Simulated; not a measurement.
**Charge state +1 of H_O in GaBO3 (R-3c)**

One charge state (+1) of a hydrogen on a lattice site in GaBO3 (R-3c), run in a cell of 80 host atoms with 1 O taken out and 1 H put in.

Method: plane-wave PAW DFT, PBEsol and LDA; relaxation and single points of a defect supercell at fixed charge in a uniform background.

## 1. Set-up

The cell holds 80 atoms: 16 Ga, 16 B, 47 O and 1 H. Its edges and angles: a = 10.832 Å, b = 10.832 Å, c = 10.832 Å, α = 50.1°, β = 50.1°, γ = 50.1°. It derives from GaBO3 (space group R-3c). Nearest the centre at fractional (0.625, 0.474, 0.276): H46 at 0.00 Å, B63 at 1.38 Å, Ga72 at 1.99 Å, Ga41 at 1.99 Å, O77 at 2.39 Å, O25 at 2.39 Å, O68 at 2.75 Å, O28 at 2.75 Å. The cell carries charge +1.

Known beforehand: the electronic dielectric constant, (3.90, 3.90, 3.48), and the static one, (10.39, 10.39, 11.08), from a response run on this crystal (DFPT, PBEsol) at that run's own cell.

The cell's shortest repeat is 9.2 Å.

## 2. Relaxing the atoms, PBEsol

Each atom starts 0.05 Å or so off its site in a random direction: a symmetric start keeps its symmetry, and would miss off-centre moves and Jahn–Teller distortions. Forces are taken at one point at (¼, ¼, ¼). The cell holds 1 electron fewer than the neutral one, with a uniform background that keeps it neutral on the whole.

File qp1.relax/input.yaml:

```yaml
crystal:
  lattice:
    - [4.58490462, 2.64709591, 9.44984534]
    - [-4.58490462, 2.64709591, 9.44984534]
    - [0.0, -5.29419183, 9.44984534]
  atoms:
    - { symbol: Ga, position: [0.25, 0.25, 0.25] }
    - { symbol: Ga, position: [0.0, 0.0, 0.0] }
    - { symbol: B, position: [0.125, 0.125, 0.125] }
    - { symbol: B, position: [0.375, 0.375, 0.375] }
    - { symbol: O, position: [0.47446154, 0.27553846, 0.125] }
    - { symbol: O, position: [0.125, 0.47446154, 0.27553846] }
    - { symbol: O, position: [0.27553846, 0.125, 0.47446154] }
    - { symbol: O, position: [0.375, 0.02553846, 0.22446154] }
    - { symbol: O, position: [0.22446154, 0.375, 0.02553846] }
    - { symbol: O, position: [0.02553846, 0.22446154, 0.375] }
    - { symbol: Ga, position: [0.25, 0.25, 0.75] }
    - { symbol: Ga, position: [0.0, 0.0, 0.5] }
    - { symbol: B, position: [0.125, 0.125, 0.625] }
    - { symbol: B, position: [0.375, 0.375, 0.875] }
    - { symbol: O, position: [0.47446154, 0.27553846, 0.625] }
    - { symbol: O, position: [0.125, 0.47446154, 0.77553846] }
    - { symbol: O, position: [0.27553846, 0.125, 0.97446154] }
    - { symbol: O, position: [0.375, 0.02553846, 0.72446154] }
    - { symbol: O, position: [0.22446154, 0.375, 0.52553846] }
    - { symbol: O, position: [0.02553846, 0.22446154, 0.875] }
    - { symbol: Ga, position: [0.25, 0.75, 0.25] }
    - { symbol: Ga, position: [0.0, 0.5, 0.0] }
    - { symbol: B, position: [0.125, 0.625, 0.125] }
    - { symbol: B, position: [0.375, 0.875, 0.375] }
    - { symbol: O, position: [0.47446154, 0.77553846, 0.125] }
    - { symbol: O, position: [0.125, 0.97446154, 0.27553846] }
    - { symbol: O, position: [0.27553846, 0.625, 0.47446154] }
    - { symbol: O, position: [0.375, 0.52553846, 0.22446154] }
    - { symbol: O, position: [0.22446154, 0.875, 0.02553846] }
    - { symbol: O, position: [0.02553846, 0.72446154, 0.375] }
    - { symbol: Ga, position: [0.25, 0.75, 0.75] }
    - { symbol: Ga, position: [0.0, 0.5, 0.5] }
    - { symbol: B, position: [0.125, 0.625, 0.625] }
    - { symbol: B, position: [0.375, 0.875, 0.875] }
    - { symbol: O, position: [0.47446154, 0.77553846, 0.625] }
    - { symbol: O, position: [0.125, 0.97446154, 0.77553846] }
    - { symbol: O, position: [0.27553846, 0.625, 0.97446154] }
    - { symbol: O, position: [0.375, 0.52553846, 0.72446154] }
    - { symbol: O, position: [0.22446154, 0.875, 0.52553846] }
    - { symbol: O, position: [0.02553846, 0.72446154, 0.875] }
    - { symbol: Ga, position: [0.75, 0.25, 0.25] }
    - { symbol: Ga, position: [0.5, 0.0, 0.0] }
    - { symbol: B, position: [0.625, 0.125, 0.125] }
    - { symbol: B, position: [0.875, 0.375, 0.375] }
    - { symbol: O, position: [0.97446154, 0.27553846, 0.125] }
    - { symbol: H, position: [0.625, 0.47446154, 0.27553846] }
    - { symbol: O, position: [0.77553846, 0.125, 0.47446154] }
    - { symbol: O, position: [0.875, 0.02553846, 0.22446154] }
    - { symbol: O, position: [0.72446154, 0.375, 0.02553846] }
    - { symbol: O, position: [0.52553846, 0.22446154, 0.375] }
    - { symbol: Ga, position: [0.75, 0.25, 0.75] }
    - { symbol: Ga, position: [0.5, 0.0, 0.5] }
    - { symbol: B, position: [0.625, 0.125, 0.625] }
    - { symbol: B, position: [0.875, 0.375, 0.875] }
    - { symbol: O, position: [0.97446154, 0.27553846, 0.625] }
    - { symbol: O, position: [0.625, 0.47446154, 0.77553846] }
    - { symbol: O, position: [0.77553846, 0.125, 0.97446154] }
    - { symbol: O, position: [0.875, 0.02553846, 0.72446154] }
    - { symbol: O, position: [0.72446154, 0.375, 0.52553846] }
    - { symbol: O, position: [0.52553846, 0.22446154, 0.875] }
    - { symbol: Ga, position: [0.75, 0.75, 0.25] }
    - { symbol: Ga, position: [0.5, 0.5, 0.0] }
    - { symbol: B, position: [0.625, 0.625, 0.125] }
    - { symbol: B, position: [0.875, 0.875, 0.375] }
    - { symbol: O, position: [0.97446154, 0.77553846, 0.125] }
    - { symbol: O, position: [0.625, 0.97446154, 0.27553846] }
    - { symbol: O, position: [0.77553846, 0.625, 0.47446154] }
    - { symbol: O, position: [0.875, 0.52553846, 0.22446154] }
    - { symbol: O, position: [0.72446154, 0.875, 0.02553846] }
    - { symbol: O, position: [0.52553846, 0.72446154, 0.375] }
    - { symbol: Ga, position: [0.75, 0.75, 0.75] }
    - { symbol: Ga, position: [0.5, 0.5, 0.5] }
    - { symbol: B, position: [0.625, 0.625, 0.625] }
    - { symbol: B, position: [0.875, 0.875, 0.875] }
    - { symbol: O, position: [0.97446154, 0.77553846, 0.625] }
    - { symbol: O, position: [0.625, 0.97446154, 0.77553846] }
    - { symbol: O, position: [0.77553846, 0.625, 0.97446154] }
    - { symbol: O, position: [0.875, 0.52553846, 0.72446154] }
    - { symbol: O, position: [0.72446154, 0.875, 0.52553846] }
    - { symbol: O, position: [0.52553846, 0.72446154, 0.875] }
  host:
    repeats: [2, 2, 2]
    atoms:
      - { symbol: Ga, position: [0.5, 0.5, 0.5] }
      - { symbol: Ga, position: [0.0, 0.0, 0.0] }
      # ... 8 more atoms of the perfect host
total_charge: 1
basis:
  ecutwfc: 420
  xc_grid: 2
hamiltonian:
  xc: pbesol
kpoints:
  mp_grid: { grid: [1, 1, 1], shift: [0.25, 0.25, 0.25] }
scf:
  occupations: { method: fixed }
  max_iter: 80
output:
  forces: true
  charged_corrections:
    epsilon: [3.9, 3.9, 3.48]
    static_epsilon: [10.39, 10.39, 11.08]
    defect_position: [0.625, 0.474462, 0.275538]
relax:
  f_tol: 0.02
  max_steps: 80
  random_displacement: { amplitude: 0.05, seed: 3141 }
checkpoint:
  write: "../qp1.relax.run"
  compress: false
  write_wavefunctions: true
  write_every: 100000
```

Run with:

```console
> dft run input.yaml --threads 4 --pin off --max-ram 7536MiB --backend cpu --events-out ev --progress --plain --runs-dir out
```

Numbers of over 12 decimals in the logs are rounded to 6 here.

Log:

```text
[... repeated set-up lines and file paths are left out, and long positions are rounded to six places ...]
Engine: dft, aarch64-unknown-linux-gnu
Pseudopotentials: kind: paw
Pseudopotential: Ga, paw, valence charge 13, recommended cutoff 420 eV (normal), Ga.paw
Pseudopotential: B, paw, valence charge 3, recommended cutoff 420 eV (normal), B.paw
Pseudopotential: O, paw, valence charge 6, recommended cutoff 420 eV (normal), O.paw
Pseudopotential: H, paw, valence charge 1, recommended cutoff 420 eV (normal), H.paw
Functional definition: PBEsol
  exchange = pbesol_x
  correlation = pbesol_c
Crystal: 80 atoms, lattice volume = 688.139 Å³
Basis set: ecut = 420 eV, 13447 PW (Γ), exchange–correlation on 150×150×150 points (8 copies of the dense FFT grid, shifted against one another)
Bands: 349, of which v1, the nominal top of the filled ones, is band 269 counted from 1 (268 counted from 0)
Symmetry: 1 space group operations
k-points: 1
Non-local potential: Ga, projectors of the file, l = 0: 2, l = 1: 2, l = 2: 3, l = 3: 1
Non-local potential: B, projectors of the file, l = 0: 2, l = 1: 2, l = 2: 1
Non-local potential: O, projectors of the file, l = 0: 2, l = 1: 2, l = 2: 1
Non-local potential: H, projectors of the file, l = 0: 2, l = 1: 1
PAW form: soft (Blöchl's): semilocal exchange-correlation on the pseudo side does not see the compensation charge
PAW frozen core: Ga, regenerated for the run's functional, and the local potential with it (the file was generated under x = pbe(κ = 0.804, μ = 0.219515), c = pbe(β = 0.066725))
PAW frozen core: B, regenerated for the run's functional, and the local potential with it (the file was generated under x = pbe(κ = 0.804, μ = 0.219515), c = pbe(β = 0.066725))
PAW frozen core: O, regenerated for the run's functional, and the local potential with it (the file was generated under x = pbe(κ = 0.804, μ = 0.219515), c = pbe(β = 0.066725))
PAW one-centre angular grid: Ga, 590 points (default); XC on 64 Gauss nodes
PAW one-centre angular grid: B, 110 points (default); XC on 64 Gauss nodes
PAW one-centre angular grid: O, 110 points (default); XC on 64 Gauss nodes
PAW one-centre angular grid: H, 110 points (default); XC on 64 Gauss nodes
Initial density: superposition of atomic densities (neutral atoms scaled as one to the charged cell's electrons: chi_scale 0, normalization atom), corrected by the library's trained network
Initial wavefunctions: pseudopotential atomic-orbital guess
Functional: x = pbesol(κ = 0.804, μ = 0.123457), c = pbesol(β = 0.046)
SCF iter   1: F=—  HF=-88767.034760 eV  |F-HF|=—  |Δ(HF+E_count)|=         —  Δρ=1.29e-2  dr2=1.14e0  ethr=1.77e-3  ⟨swp⟩=5.0  Hψ=1082  notcnv=0  defer=78
preconditioner: auto → Resta (q_TF=auto, 2.619 Å⁻¹)  ε∞=4.3  [insulator: Δε(μ)=3.442 eV  Ē_g=18.157 eV  n_scr=210 (ndim 8)  ℏωp=32.8 eV  f_vac=0.000  ε∞_Penn≈4.3]
SCF iter   2: F=—  HF=-88766.713547 eV  |F-HF|=—  |Δ(HF+E_count)|=   3.21e-1  Δρ=3.03e-3  dr2=1.36e-1  ethr=2.11e-4  ⟨swp⟩=2.0  Hψ=502  notcnv=0  defer=78
SCF iter   3: F=—  HF=-88766.674783 eV  |F-HF|=—  |Δ(HF+E_count)|=   3.88e-2  Δρ=1.51e-3  dr2=3.15e-2  ethr=2.53e-5  ⟨swp⟩=3.0  Hψ=499  notcnv=0  defer=78
SCF iter   4: F=—  HF=-88766.666409 eV  |F-HF|=—  |Δ(HF+E_count)|=   8.37e-3  Δρ=6.18e-4  dr2=1.80e-3  ethr=5.85e-6  ⟨swp⟩=3.0  Hψ=499  notcnv=0  defer=78
SCF iter   5: F=—  HF=-88766.667144 eV  |F-HF|=—  |Δ(HF+E_count)|=   7.36e-4  Δρ=2.03e-4  dr2=2.67e-4  ethr=3.34e-7  ⟨swp⟩=2.0  Hψ=573  notcnv=0  defer=78
SCF iter   6: F=—  HF=-88766.667054 eV  |F-HF|=—  |Δ(HF+E_count)|=   9.03e-5  Δρ=5.05e-5  dr2=1.77e-5  ethr=4.97e-8  ⟨swp⟩=2.0  Hψ=487  notcnv=0  defer=78
SCF iter   7: F=-88766.667053 eV  HF=-88766.667056 eV  |F-HF|=3.37e-6  |Δ(HF+E_count)|=   2.15e-6  Δρ=3.07e-5  dr2=4.56e-6  ethr=1.86e-9  ⟨swp⟩=4.0  Hψ=1107  notcnv=0
SCF 1 converged in 7 iterations: F = -88766.667053 eV  dr2 = 4.56e-6
  greatest PAW one-centre occupation: 0.998 electrons in one spin orbital (limit 2), on the Ga atom at site 31 (counted from 0), in its partial waves of l = 2
relax step   1: F+E_penalty+E_count = -88766.66705295 eV  Δ(F+E_penalty+E_count) = +0.000e0 eV  max|allowed force component| = 3.541e0 eV/Å  Δτ_max = 0.0000 Å  (7 SCF iters, dr2 threshold 1.00e-5 eV, accepted)
[... the SCF cycles and remarks between the steps are left out from here to the last step ...]
relax step   2: F+E_penalty+E_count = -88768.89793320 eV  Δ(F+E_penalty+E_count) = -2.231e0 eV  max|allowed force component| = 1.742e0 eV/Å  Δτ_max = 0.1123 Å  (6 SCF iters, dr2 threshold 1.00e-4 eV, accepted)
relax step   3: F+E_penalty+E_count = -88769.61416283 eV  Δ(F+E_penalty+E_count) = -7.162e-1 eV  max|allowed force component| = 6.172e-1 eV/Å  Δτ_max = 0.1639 Å  (6 SCF iters, dr2 threshold 1.00e-4 eV, accepted)
relax step   4: F+E_penalty+E_count = -88769.54522318 eV  Δ(F+E_penalty+E_count) = +6.894e-2 eV  max|allowed force component| = 5.242e-1 eV/Å  Δτ_max = 0.2000 Å  (6 SCF iters, dr2 threshold 4.79e-5 eV, rejected (line search))
relax step   5: F+E_penalty+E_count = -88769.67388923 eV  Δ(F+E_penalty+E_count) = -5.973e-2 eV  max|allowed force component| = 1.225e-1 eV/Å  Δτ_max = 0.0818 Å  (8 SCF iters, accepted)
relax step   6: F+E_penalty+E_count = -88769.67499889 eV  Δ(F+E_penalty+E_count) = -1.110e-3 eV  max|allowed force component| = 8.845e-3 eV/Å  Δτ_max = 0.0108 Å  (5 SCF iters, dr2 threshold 9.39e-7 eV, accepted)
iter 1 solved again at ethr=7.24e-11 eV; its pass at ethr=3.10e-3 eV (dr2=3.89e-7 eV) is discarded
SCF iter   1: F=—  HF=-88769.675011 eV  |F-HF|=—  |Δ(HF+E_count)|=         —  Δρ=7.64e-6  dr2=3.92e-7  ethr=7.24e-11  ⟨swp⟩=1.0  Hψ=792  notcnv=0  defer=76
SCF iter   2: F=-88769.674999 eV  HF=-88769.674999 eV  |F-HF|=1.80e-8  |Δ(HF+E_count)|=   1.17e-5  Δρ=3.27e-6  dr2=8.80e-8  ethr=1.86e-11  ⟨swp⟩=2.0  Hψ=1160  notcnv=0
SCF 7 converged in 2 iterations: F = -88769.674999 eV  dr2 = 8.80e-8
relax step   7: F+E_penalty+E_count = -88769.67499904 eV  Δ(F+E_penalty+E_count) = -1.468e-7 eV  max|allowed force component| = 8.798e-3 eV/Å  Δτ_max = 0.0000 Å  (2 SCF iters, accepted)
NSCF: frozen V_eff on 1 k-points
the band table was solved once a step of the walk had ended and its energy, with any forces and stress, was formed, with the checks that follow a solve (1454 applications of the Hamiltonian). They found nothing against the state; [...]
SCF converged after 2 iterations
Free energy (F): -88769.674999 eV
Harris-Foulkes:  -88769.674999 eV  (|F-HF|=1.80e-8)
Internal energy: -88769.674999 eV  (E = F + TS)
E sigma→0 (E₀):  -88769.674999 eV
Fermi energy:    7.485522 eV
--- Per-component energies (eV) ---
  E_band       = -620.813282
  E_kinetic    = 10926.379245
  E_local      = -44507.461628  (includes V_loc(G=0)·N_el)
  E_nonlocal   = 9441.330794
  E_hartree    = 19025.216980
  E_xc         = -4986.405425
  E_vxc        = -5883.031071  (∫ρ·V_xc dr)
  E_paw        = -39773.635774  (= ΣΔE_a)
  E_vpaw       = -8648.576484  (= ΣTr[D̂ρ^β])
  E_aug_tail   = 0.115074  (compensation charges beyond the density's cutoff)
  E_ewald      = -38910.915817
  E_core_change = 15.701552  (= ΣΔE_core)
  E_smearing   = -0.000000  (= −TS)
  E_closure    = 0.000000  (closes the sum)
  E_deformation_potential = 16.979374  (in the stress; not in F)
  Σ components = -88769.674999   (vs F -88769.674999, Δ=0.00e0)
--- Forces (eV/Å), atoms counted from 1 ---
  atom   1  Ga    -0.00071789     0.00135048     0.00223772
  atom   2  Ga     0.00043200     0.00015425    -0.00087699
  [... 22 atoms left out ...]
  atom  25  O     -0.00079093    -0.00287637    -0.00070890
  [... 1 atom left out ...]
  atom  27  O     -0.00013789    -0.00100366    -0.00024616
  atom  28  O     -0.00127768     0.00210004     0.00252383
  [... 12 atoms left out ...]
  atom  41  Ga     0.00314920    -0.00558640     0.00068970
  [... 3 atoms left out ...]
  atom  45  O      0.00006381     0.00030169    -0.00131806
  atom  46  H      0.00380591    -0.00736800    -0.00064904
  [... 16 atoms left out ...]
  atom  63  B      0.00005204     0.00300233    -0.00077199
  [... 4 atoms left out ...]
  atom  68  O      0.00018280     0.00206363    -0.00198094
  [... 3 atoms left out ...]
  atom  72  Ga     0.00185783    -0.00467368    -0.00047831
  [... 4 atoms left out ...]
  atom  77  O      0.00203797    -0.00135684     0.00041301
  [... 3 atoms left out ...]
  max |Σ_I F_I| component: 1.43e-4 eV/Å
--- Charged-cell corrections in eV (Makov–Payne, q = +1.000 e, ε = [10.390, 10.390, 11.080]) ---
  F (periodic)     = -88769.674999  (uncorrected; the corrections below are reported, never added to it)
  E_corr1          = +0.220341  (monopole, q²α_M/2ε̄L, of the cell on which ε is isotropic)
  F Makov-Payne    = -88769.454658  (F + E_corr1; no measured alignment; for a localised charge, not one spread in a band: unchecked)
  no potential alignment in this run, which stands beside a crystal: run the host's input off dft write-host-input, and read the two finished runs by dft place-levels (neither reads a slab, a wire or a sheet, whose cell leaves a vacuum)
--- Band table (eV) ---
  k-point 0: bands = ["-12.3830", "-12.0511", "-11.6044", "-11.5399", [... 341 left out ...] "20.2163", "20.2742", "20.4349", "20.5450"]
--- Relaxed structure (7 steps of the walk, 6 accepted, 0 SCFs on fresh bases) ---
  F+E_penalty+E_count = -88769.67499904 eV   max|allowed force component| = 8.798e-3 eV/Å
  atoms:
    - { symbol: Ga, position: [0.249017, 0.248084, 0.254147] }
    - { symbol: Ga, position: [0.002594, -0.003462, -0.002117] }
    [... 22 atoms left out ...]
    - { symbol: O, position: [0.474217, 0.777111, 0.123888] }
    [... 1 atom left out ...]
    - { symbol: O, position: [0.279231, 0.624995, 0.474240] }
    - { symbol: O, position: [0.383293, 0.524515, 0.225679] }
    [... 12 atoms left out ...]
    - { symbol: Ga, position: [0.761659, 0.228906, 0.245197] }
    [... 3 atoms left out ...]
    - { symbol: O, position: [0.970741, 0.276070, 0.125350] }
    - { symbol: H, position: [0.624990, 0.494721, 0.255651] }
    [... 16 atoms left out ...]
    - { symbol: B, position: [0.624970, 0.632928, 0.117434] }
    [... 4 atoms left out ...]
    - { symbol: O, position: [0.866629, 0.524651, 0.225825] }
    [... 3 atoms left out ...]
    - { symbol: Ga, position: [0.488309, 0.505108, 0.521420] }
    [... 4 atoms left out ...]
    - { symbol: O, position: [0.775729, 0.626431, 0.973240] }
    [... 3 atoms left out ...]
```

Run time: 67 s. Hardware: 4 threads of Arm Neoverse V2, shared host; peak memory 1.7 GiB.

Relaxation path:

```csv
step,energy less that of the first step (eV),largest force component (eV/Å)
1,0.0000,3.5410
2,-2.2309,1.7417
3,-2.9471,0.6172
4,-2.8782,0.5242
5,-3.0068,0.1225
6,-3.0079,0.0088
7,-3.0079,0.0088
```

Relaxation step 4 was tried and not accepted.

The atoms that moved most (Å, from the sites as typed, ahead of the random displacement, the mean shift of all atoms taken out):

| atom | dx | dy | dz | length |
| --- | --- | --- | --- | --- |
| Ga41 | 0.149 | 0.005 | -0.137 | 0.203 |
| Ga72 | -0.078 | -0.126 | 0.137 | 0.202 |
| H46 | -0.094 | 0.163 | 0.001 | 0.189 |
| O48 | 0.071 | -0.003 | -0.065 | 0.097 |
| O38 | -0.033 | -0.063 | 0.065 | 0.097 |
| O68 | -0.036 | -0.027 | -0.077 | 0.090 |
| O28 | 0.041 | 0.017 | 0.077 | 0.089 |
| B63 | -0.038 | 0.065 | 0.000 | 0.076 |

The largest force component ends at 0.0088 eV/Å, within the tolerance of 0.02 eV/Å. The energy fell by 3.01 eV, counted from the randomly displaced start.

Neighbours of H46 at the end:

```csv
atom,distance (Å)
B63,1.267
O77,2.245
O25,2.245
Ga72,2.286
Ga41,2.286
O68,2.632
O28,2.634
O27,2.784
O45,2.784
O70,2.802
O49,2.803
```

(Continued in part 2 of 2.)

[Logs are printed without paths, hosts, clocks, repeated set-up lines and the standing remarks that a program may print on its own settings, such as how far it seeks lower states.]

[Hosts, paths, dates, database ids (printed as entryN), source tags and the programs' standing remarks are cut or masked in the printed files.]

[A defect's name tells the site on which it was built; relaxed atoms can leave that site.]

[For some hosts the program warned that the k-mesh of the response run may be too coarse for force constants and the static dielectric constant; such warnings are not shown here.]
